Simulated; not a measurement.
# Decaying states in the gap of SiGe, part 3 of 4

How good a tunnel barrier is SiGe, and along which direction does it leak most?

PBE DFT, plane waves, PAW files (the session's first sound run).

So far, gap on path (eV): step 2 (band edges) 0.451; step 7 (band edges under strain, k-mesh 7×4×7, strain -0.02) 0.286.

### 8. Complex bands under strain, strain -0.02

This step: PBE DFT, plane waves, PAW files; complex bands by layer matching along the plane's normal.

The complex bands of the strained cell.

input.yaml

```yaml
crystal:
  lattice:
    - [3.9044512986, 0.0, 0.0]
    - [0.0, 6.450783, 0.0]
    - [1.9522256493, 0.0, 3.3137269322]
  atoms:
    - { symbol: Si, position: [0.6666666667, 0.125393, 0.6666666667] }
    - { symbol: Si, position: [0.3333333333, 0.625393, 0.3333333333] }
    - { symbol: Ge, position: [0.6666666667, 0.499608, 0.6666666667] }
    - { symbol: Ge, position: [0.3333333333, 0.999608, 0.3333333333] }
kpoints:
  mp_grid: { grid: [7, 4, 7] }
scf:
  occupations: { method: fixed }
hamiltonian:
  xc: pbe
output:
  eigenvalues: true
  transmission:
    leads: [[0, 0]]
    kpoints: [[0.0, 0.0], [0.5, 0.0]]
    e_range: [-1.0, 1.29]
    de: 0.06
```

The run is started by

```sh
> dft run input.yaml --threads 2 --pin off --max-ram 4096MiB --backend cpu --events-out ev --progress --plain --runs-dir out
```

Numbers of over 12 decimals in the logs are rounded to 6 here.

What it wrote:

```text
[...]
Crystal: 4 atoms, lattice volume = 83.462 Å³
Basis set: ecut = 420 eV, 1657 PW (Γ)
Bands: 22, of which v1, the nominal top of the filled ones, is band 18 counted from 1 (17 counted from 0)
Symmetry: 4 space group operations
[...]
k-points: 48 of 196 (time reversal used)
[...]
SCF iter   1: F=—  HF=-9861.355850 eV  |F-HF|=—  |Δ(HF+E_count)|=         —  Δρ=1.15e-3  dr2=1.32e-3  ethr=1.77e-3  ⟨swp⟩=4.0  Hψ=4329  notcnv=0  defer=88
[...]
SCF iter   6: F=-9861.354998 eV  HF=-9861.354998 eV  |F-HF|=2.76e-8  |Δ(HF+E_count)|=   2.66e-6  Δρ=1.14e-5  dr2=5.13e-8  ethr=2.78e-10  ⟨swp⟩=3.3  Hψ=4492  notcnv=0
SCF 1 converged in 6 iterations: F = -9861.354998 eV  dr2 = 5.13e-8
[...]
transmission: 5 of 10 steps passed
transmission: 10 of 10 steps passed
SCF converged after 6 iterations
Free energy (F): -9861.354998 eV
[...]
Internal energy: -9861.354998 eV  (E = F + TS)
E sigma→0 (E₀):  -9861.354998 eV
Fermi energy:    7.991318 eV
[...]
--- Band table (eV; the first three rows and the last of 48) ---
  k-point 0: bands = [... 14 lower, 6.4441, 7.6240, 7.9175, 7.9913, 8.5645, 9.5050, 9.9737, 10.1907]
  k-point 1: bands = [... 14 lower, 5.8769, 6.1812, 7.2513, 7.4649, 9.1944, 9.9692, 10.6384, 10.8830]
  k-point 2: bands = [... 14 lower, 3.7961, 5.1394, 6.2326, 6.7504, 8.7379, 10.2300, 10.9971, 11.2929]
  k-point 47: bands = [... 14 lower, 3.5719, 3.5719, 5.6851, 5.6851, 9.4064, 9.4064, 11.8795, 11.8795]
--- Transmission ---
  basis      : 221 plane waves across, 5 finite elements along
  points     : 2, as listed
[...]
crystal 0  : Si2Ge2, at the sites [0, 0], period 3.3137 Å: whole cells are its period
[...]
channels       : 0.000000e0 a spin
[...]
slowest decay  : 0.0623 /Å at (0.0000, 0.0000)
```

Wall time 48 s (2 threads of Arm Neoverse N1, shared host); peak memory 0.58 GiB.

This step gave:

| Quantity | Value |
| --- | --- |
| level to which the leads are filled | 0.1731 eV from the Fermi level |
| decay constant at the filling level, zone centre | 0.0623 Å⁻¹ |
| decay constant at the filling level, slowest listed point | 0.0623 Å⁻¹ |

K parallel (0, 0); values up to 1.5 1/Å, a degenerate pair printed once or twice; energies at which all values exceed this have no row. The Im kz of the slowest decaying states by energy, zero at the highest filled level on the SCF mesh:

| energy (eV) | decay 1 (Å⁻¹) | decay 2 (Å⁻¹) | decay 3 (Å⁻¹) | decay 4 (Å⁻¹) |
| --- | --- | --- | --- | --- |
| -1.000 | 0.0986 | 0.234 | 0.556 | 0.892 |
| -0.880 | 0.105 | 0.248 | 0.532 | 0.874 |
| -0.760 | 0.109 | 0.259 | 0.507 | 0.855 |
| -0.640 | 0.112 | 0.267 | 0.480 | 0.836 |
| -0.520 | 0.113 | 0.274 | 0.451 | 0.816 |
| -0.400 | 0.114 | 0.279 | 0.419 | 0.796 |
| -0.340 | 0.0742 | 0.113 | 0.281 | 0.403 |
| -0.220 | 0.110 | 0.176 | 0.284 | 0.366 |
| -0.100 | 0.107 | 0.241 | 0.286 | 0.323 |
| 0.020 | 0.0207 | 0.101 | 0.108 | 0.272 |
| 0.140 | 0.0530 | 0.0938 | 0.158 | 0.204 |
| 0.260 | 0.0698 | 0.0833 | 0.0876 | 0.193 |
| 0.380 | 0.0682 | 0.0814 | 0.219 | 0.279 |
| 0.500 | 0.0438 | 0.0898 | 0.241 | 0.273 |
| 0.620 | 0.0957 | 0.263 | 0.537 | 0.597 |
| 0.680 | 0.0978 | 0.265 | 0.537 | 0.583 |
| 0.800 | 0.101 | 0.267 | 0.537 | 0.554 |
| 0.920 | 0.101 | 0.261 | 0.275 | 0.522 |
| 1.040 | 0.0994 | 0.247 | 0.286 | 0.489 |
| 1.160 | 0.0945 | 0.235 | 0.294 | 0.453 |
| 1.280 | 0.0607 | 0.085 | 0.221 | 0.299 |

K parallel (0, 0). Re kz of states that move upwards against energy, zero at the highest filled level on the SCF mesh:

```
energy (eV)  channel 1 (Å⁻¹)  channel 2 (Å⁻¹)  channel 3 (Å⁻¹)
     -1.000           -0.444           -0.354           -0.179
     -0.940           -0.421           -0.336           -0.171
     -0.820           -0.377           -0.298           -0.157
     -0.760           -0.355           -0.278           -0.149
     -0.700           -0.334           -0.256           -0.142
     -0.580           -0.290           -0.205           -0.126
     -0.520           -0.268           -0.174           -0.118
     -0.460           -0.246           -0.136           -0.110
     -0.400           -0.223           -0.101          -0.0809
     -0.280           -0.172          -0.0827                -
     -0.220           -0.142          -0.0723                -
     -0.160           -0.108          -0.0609                -
     -0.040          -0.0296                -                -
      0.020                -                -                -
      0.080                -                -                -
      0.200                -                -                -
      0.260                -                -                -
      0.320           -0.847                -                -
      0.440           -0.728                -                -
      0.500           -0.686                -                -
      0.560           -0.647                -                -
      0.680           -0.578           0.0567                -
      0.740           -0.545           0.0726                -
      0.800           -0.513           0.0868                -
      0.860           -0.481            0.100                -
      0.980           -0.417            0.128                -
      1.040           -0.384            0.142                -
      1.100           -0.349            0.159                -
      1.220                -                -                -
      1.280                -                -                -
```

K parallel (0.5, 0); values up to 1.5 1/Å, a degenerate pair printed once or twice; energies at which all values exceed this have no row. The Im kz of the slowest decaying states by energy, zero at the highest filled level on the SCF mesh:

```csv
energy (eV),decay 1 (Å⁻¹),decay 2 (Å⁻¹),decay 3 (Å⁻¹),decay 4 (Å⁻¹)
-1.000,0.149,0.189,0.359,1.26
-0.820,0.165,0.183,0.358,1.24
-0.700,0.173,0.178,0.356,1.23
-0.520,0.169,0.182,0.351,1.21
-0.340,0.157,0.189,0.344,1.19
-0.160,0.142,0.193,0.335,1.16
-0.040,0.131,0.194,0.327,1.15
0.020,0.124,0.195,0.323,1.14
0.140,0.109,0.195,0.315,1.13
0.320,0.0781,0.194,0.300,1.10
0.440,0.0446,0.192,0.288,1.09
0.620,0.188,0.268,1.06,1.22
0.800,0.183,0.244,1.03,1.20
0.980,0.175,0.215,1.01,1.18
1.100,0.168,0.192,0.990,1.17
1.280,0.148,0.157,0.962,1.14
```

At the listed wavevectors the last open channel is at -0.04 eV and the next at +0.32 eV on the grid. At +0.20 eV, the grid energy nearest the filling level (the middle of the gap on the SCF mesh), the slowest state at the listed wavevectors decays with κ = 0.0623 Å⁻¹, its amplitude falling by e over 16 Å; the first such run, plane (100), gave 0.0654 Å⁻¹ over as many of its listed wavevectors.

### 9. Band edges under strain, k-mesh 7×4×7, strain 0.02

This step: PBE DFT, plane waves, PAW files.

The edges again under strain +0.02, with the ions at fixed fractions.

Edit input.yaml of step 8 so:

```diff
@@ -4,3 +4,3 @@
     - [0.0, 6.450783, 0.0]
-    - [1.9522256493, 0.0, 3.3137269322]
+    - [1.9522256493, 0.0, 3.4489810926]
   atoms:
@@ -12,2 +12,3 @@
   mp_grid: { grid: [7, 4, 7] }
+  band_path: { path: [VBM, CBM], npoints: 30 }
 scf:
@@ -18,6 +19 @@
   eigenvalues: true
-  transmission:
-    leads: [[0, 0]]
-    kpoints: [[0.0, 0.0], [0.5, 0.0]]
-    e_range: [-1.0, 1.29]
-    de: 0.06
```

What it wrote:

```text
[...]
Crystal: 4 atoms, lattice volume = 86.869 Å³
Basis set: ecut = 420 eV, 1729 PW (Γ)
Bands: 22, of which v1, the nominal top of the filled ones, is band 18 counted from 1 (17 counted from 0)
Symmetry: 4 space group operations
[...]
k-points: 48 of 196 (time reversal used)
[...]
SCF iter   1: F=—  HF=-9861.408450 eV  |F-HF|=—  |Δ(HF+E_count)|=         —  Δρ=1.13e-3  dr2=1.29e-3  ethr=1.77e-3  ⟨swp⟩=4.1  Hψ=4325  notcnv=0  defer=90
[...]
SCF iter   6: F=-9861.407565 eV  HF=-9861.407565 eV  |F-HF|=4.19e-8  |Δ(HF+E_count)|=   1.21e-6  Δρ=9.75e-6  dr2=3.67e-8  ethr=2.78e-10  ⟨swp⟩=3.2  Hψ=4421  notcnv=0
SCF 1 converged in 6 iterations: F = -9861.407565 eV  dr2 = 3.67e-8
[...]
SCF converged after 6 iterations
Free energy (F): -9861.407565 eV
[...]
Internal energy: -9861.407565 eV  (E = F + TS)
E sigma→0 (E₀):  -9861.407565 eV
Fermi energy:    7.497967 eV
[...]
--- Band table (eV; the first three rows and the last of 48) ---
  k-point 0: bands = [... 14 lower, 5.9144, 7.1733, 7.4259, 7.4980, 7.7578, 8.8246, 9.4063, 9.5743]
  k-point 1: bands = [... 14 lower, 5.5193, 5.5662, 6.7661, 7.1283, 8.7250, 9.6308, 9.9619, 10.1434]
  k-point 2: bands = [... 14 lower, 3.3146, 4.8877, 5.7608, 6.5193, 8.4090, 9.9063, 10.7129, 10.8199]
  k-point 47: bands = [... 14 lower, 3.2910, 3.2910, 5.3656, 5.3656, 8.9464, 8.9464, 11.4865, 11.4865]
```

The job ended after 37 s (2 threads; peak memory 0.33 GiB).

This step gave:

```
free energy         : -9861.4076 eV
Fermi energy        : 7.498 eV
gap on the k-mesh   : 0.2598 eV
gap on path         : 0.2598 eV, by band count; negative where bands overlap
direct gap on path  : 0.2598 eV
edge places on path : 0, 0 1/A along the path
```

Levels at VBM (eV): -7.41, -1.67, -1.58, -0.32, -0.07, 0.00, 0.26, 1.33, 1.91, 2.08.

The searched edges give 0.260 eV, as on the mesh.

For the gap on path, step 7 gave 0.286 eV; this run, with strain 0.02, gives 0.260 eV. That is -6.54 meV per 1 % of strain between these two points.

### 10. Complex bands under strain, strain 0.02

This step: PBE DFT, plane waves, PAW files; complex bands by layer matching along the plane's normal.

The complex bands of the strained cell.

Edit input.yaml of step 9 so:

```diff
@@ -12,3 +12,2 @@
   mp_grid: { grid: [7, 4, 7] }
-  band_path: { path: [VBM, CBM], npoints: 30 }
 scf:
@@ -19 +18,6 @@
   eigenvalues: true
+  transmission:
+    leads: [[0, 0]]
+    kpoints: [[0.0, 0.0], [0.5, 0.0]]
+    e_range: [-1.0, 1.26]
+    de: 0.06
```

What it wrote:

```text
[...]
Crystal: 4 atoms, lattice volume = 86.869 Å³
Basis set: ecut = 420 eV, 1729 PW (Γ)
Bands: 22, of which v1, the nominal top of the filled ones, is band 18 counted from 1 (17 counted from 0)
Symmetry: 4 space group operations
[...]
k-points: 48 of 196 (time reversal used)
[...]
SCF iter   1: F=—  HF=-9861.408450 eV  |F-HF|=—  |Δ(HF+E_count)|=         —  Δρ=1.13e-3  dr2=1.29e-3  ethr=1.77e-3  ⟨swp⟩=4.1  Hψ=4325  notcnv=0  defer=90
[...]
SCF iter   6: F=-9861.407565 eV  HF=-9861.407565 eV  |F-HF|=4.19e-8  |Δ(HF+E_count)|=   1.21e-6  Δρ=9.75e-6  dr2=3.67e-8  ethr=2.78e-10  ⟨swp⟩=3.2  Hψ=4421  notcnv=0
SCF 1 converged in 6 iterations: F = -9861.407565 eV  dr2 = 3.67e-8
[...]
transmission: 5 of 10 steps passed
transmission: 10 of 10 steps passed
SCF converged after 6 iterations
Free energy (F): -9861.407565 eV
[...]
Internal energy: -9861.407565 eV  (E = F + TS)
E sigma→0 (E₀):  -9861.407565 eV
Fermi energy:    7.497967 eV
[...]
--- Band table (eV; the first three rows and the last of 48) ---
  k-point 0: bands = [... 14 lower, 5.9144, 7.1733, 7.4259, 7.4980, 7.7578, 8.8246, 9.4063, 9.5743]
  k-point 1: bands = [... 14 lower, 5.5193, 5.5662, 6.7661, 7.1283, 8.7250, 9.6308, 9.9619, 10.1434]
  k-point 2: bands = [... 14 lower, 3.3146, 4.8877, 5.7608, 6.5193, 8.4090, 9.9063, 10.7129, 10.8199]
  k-point 47: bands = [... 14 lower, 3.2910, 3.2910, 5.3656, 5.3656, 8.9464, 8.9464, 11.4865, 11.4865]
--- Transmission ---
  basis      : 221 plane waves across, 5 finite elements along
  points     : 2, as listed
[...]
crystal 0  : Si2Ge2, at the sites [0, 0], period 3.4490 Å: whole cells are its period
[...]
channels       : 0.000000e0 a spin
[...]
slowest decay  : 0.0490 /Å at (0.0000, 0.0000)
```

The job ended after 48 s (2 threads; peak memory 0.58 GiB; 85 s of CPU time).

Numbers from this step:

```yaml
level_to_which_the_leads_are_filled: 0.1299 eV from the Fermi level
decay_constant_at_the_filling_level_zone_centre: 0.04904 Å⁻¹
decay_constant_at_the_filling_level_slowest_listed_point: 0.049 Å⁻¹
```

K parallel (0, 0); values up to 1.5 1/Å, a degenerate pair printed once or twice; energies at which all values exceed this have no row. Im kz of the slowest decaying states against energy, zero at the highest filled level on the SCF mesh:

```csv
energy (eV),decay 1 (Å⁻¹),decay 2 (Å⁻¹),decay 3 (Å⁻¹),decay 4 (Å⁻¹)
-1.000,0.0961,0.244,0.625,0.949
-0.820,0.100,0.266,0.591,0.923
-0.700,0.101,0.277,0.567,0.905
-0.520,0.100,0.290,0.529,0.878
-0.340,0.0986,0.298,0.487,0.849
-0.220,0.0820,0.140,0.302,0.457
-0.040,0.0228,0.0720,0.222,0.305
0.020,0.0378,0.0546,0.0659,0.244
0.080,0.0477,0.0581,0.107,0.265
0.260,0.0654,0.185,0.289,0.303
0.440,0.0750,0.174,0.231,0.298
0.560,0.0781,0.254,0.293,0.444
0.740,0.0787,0.282,0.549,0.649
0.920,0.0739,0.285,0.547,0.608
1.040,0.0667,0.270,0.301,0.545
1.220,0.0452,0.251,0.313,0.532
```

K parallel (0, 0). Table of Re kz of states that move upwards by energy, zero at the highest filled level on the SCF mesh:

```
energy (eV)  channel 1 (Å⁻¹)  channel 2 (Å⁻¹)  channel 3 (Å⁻¹)
     -1.000           -0.531           -0.341           -0.156
     -0.940           -0.502           -0.324           -0.149
     -0.880           -0.474           -0.307           -0.142
     -0.820           -0.447           -0.289           -0.135
     -0.760           -0.422           -0.270           -0.128
     -0.700           -0.396           -0.249           -0.120
     -0.640           -0.372           -0.228           -0.113
     -0.580           -0.347           -0.204           -0.105
     -0.520           -0.323           -0.178          -0.0972
     -0.460           -0.298           -0.147          -0.0891
     -0.400           -0.273           -0.109          -0.0805
     -0.340           -0.247          -0.0722          -0.0473
     -0.280           -0.221          -0.0623                -
     -0.220           -0.193          -0.0516                -
     -0.160           -0.162          -0.0391                -
     -0.100           -0.126          -0.0216                -
     -0.040          -0.0782                -                -
      0.020                -                -                -
      0.080                -                -                -
      0.140                -                -                -
      0.200                -                -                -
      0.260          0.00228                -                -
      0.320           0.0366                -                -
      0.380           0.0526                -                -
      0.440           0.0657                -                -
      0.500           0.0772                -                -
      0.560           -0.815           0.0880                -
      0.620           -0.737           0.0983                -
      0.680           -0.682            0.108                -
      0.740           -0.635            0.118                -
      0.800           -0.593            0.128                -
      0.860           -0.553            0.138                -
      0.920           -0.515            0.149                -
      0.980           -0.476            0.160                -
      1.040           -0.438            0.172                -
      1.100           -0.397            0.187                -
      1.160           -0.352            0.206                -
      1.220           -0.289            0.243                -
```

[end of part 3 of 4]

[Logs are printed without paths, hosts, clocks, repeated set-up lines and the standing remarks that a program may print on its own settings, such as how far it seeks lower states.]

[Hosts, paths, dates, database ids (printed as entryN), source tags and the programs' standing remarks are cut or masked in the printed files.]
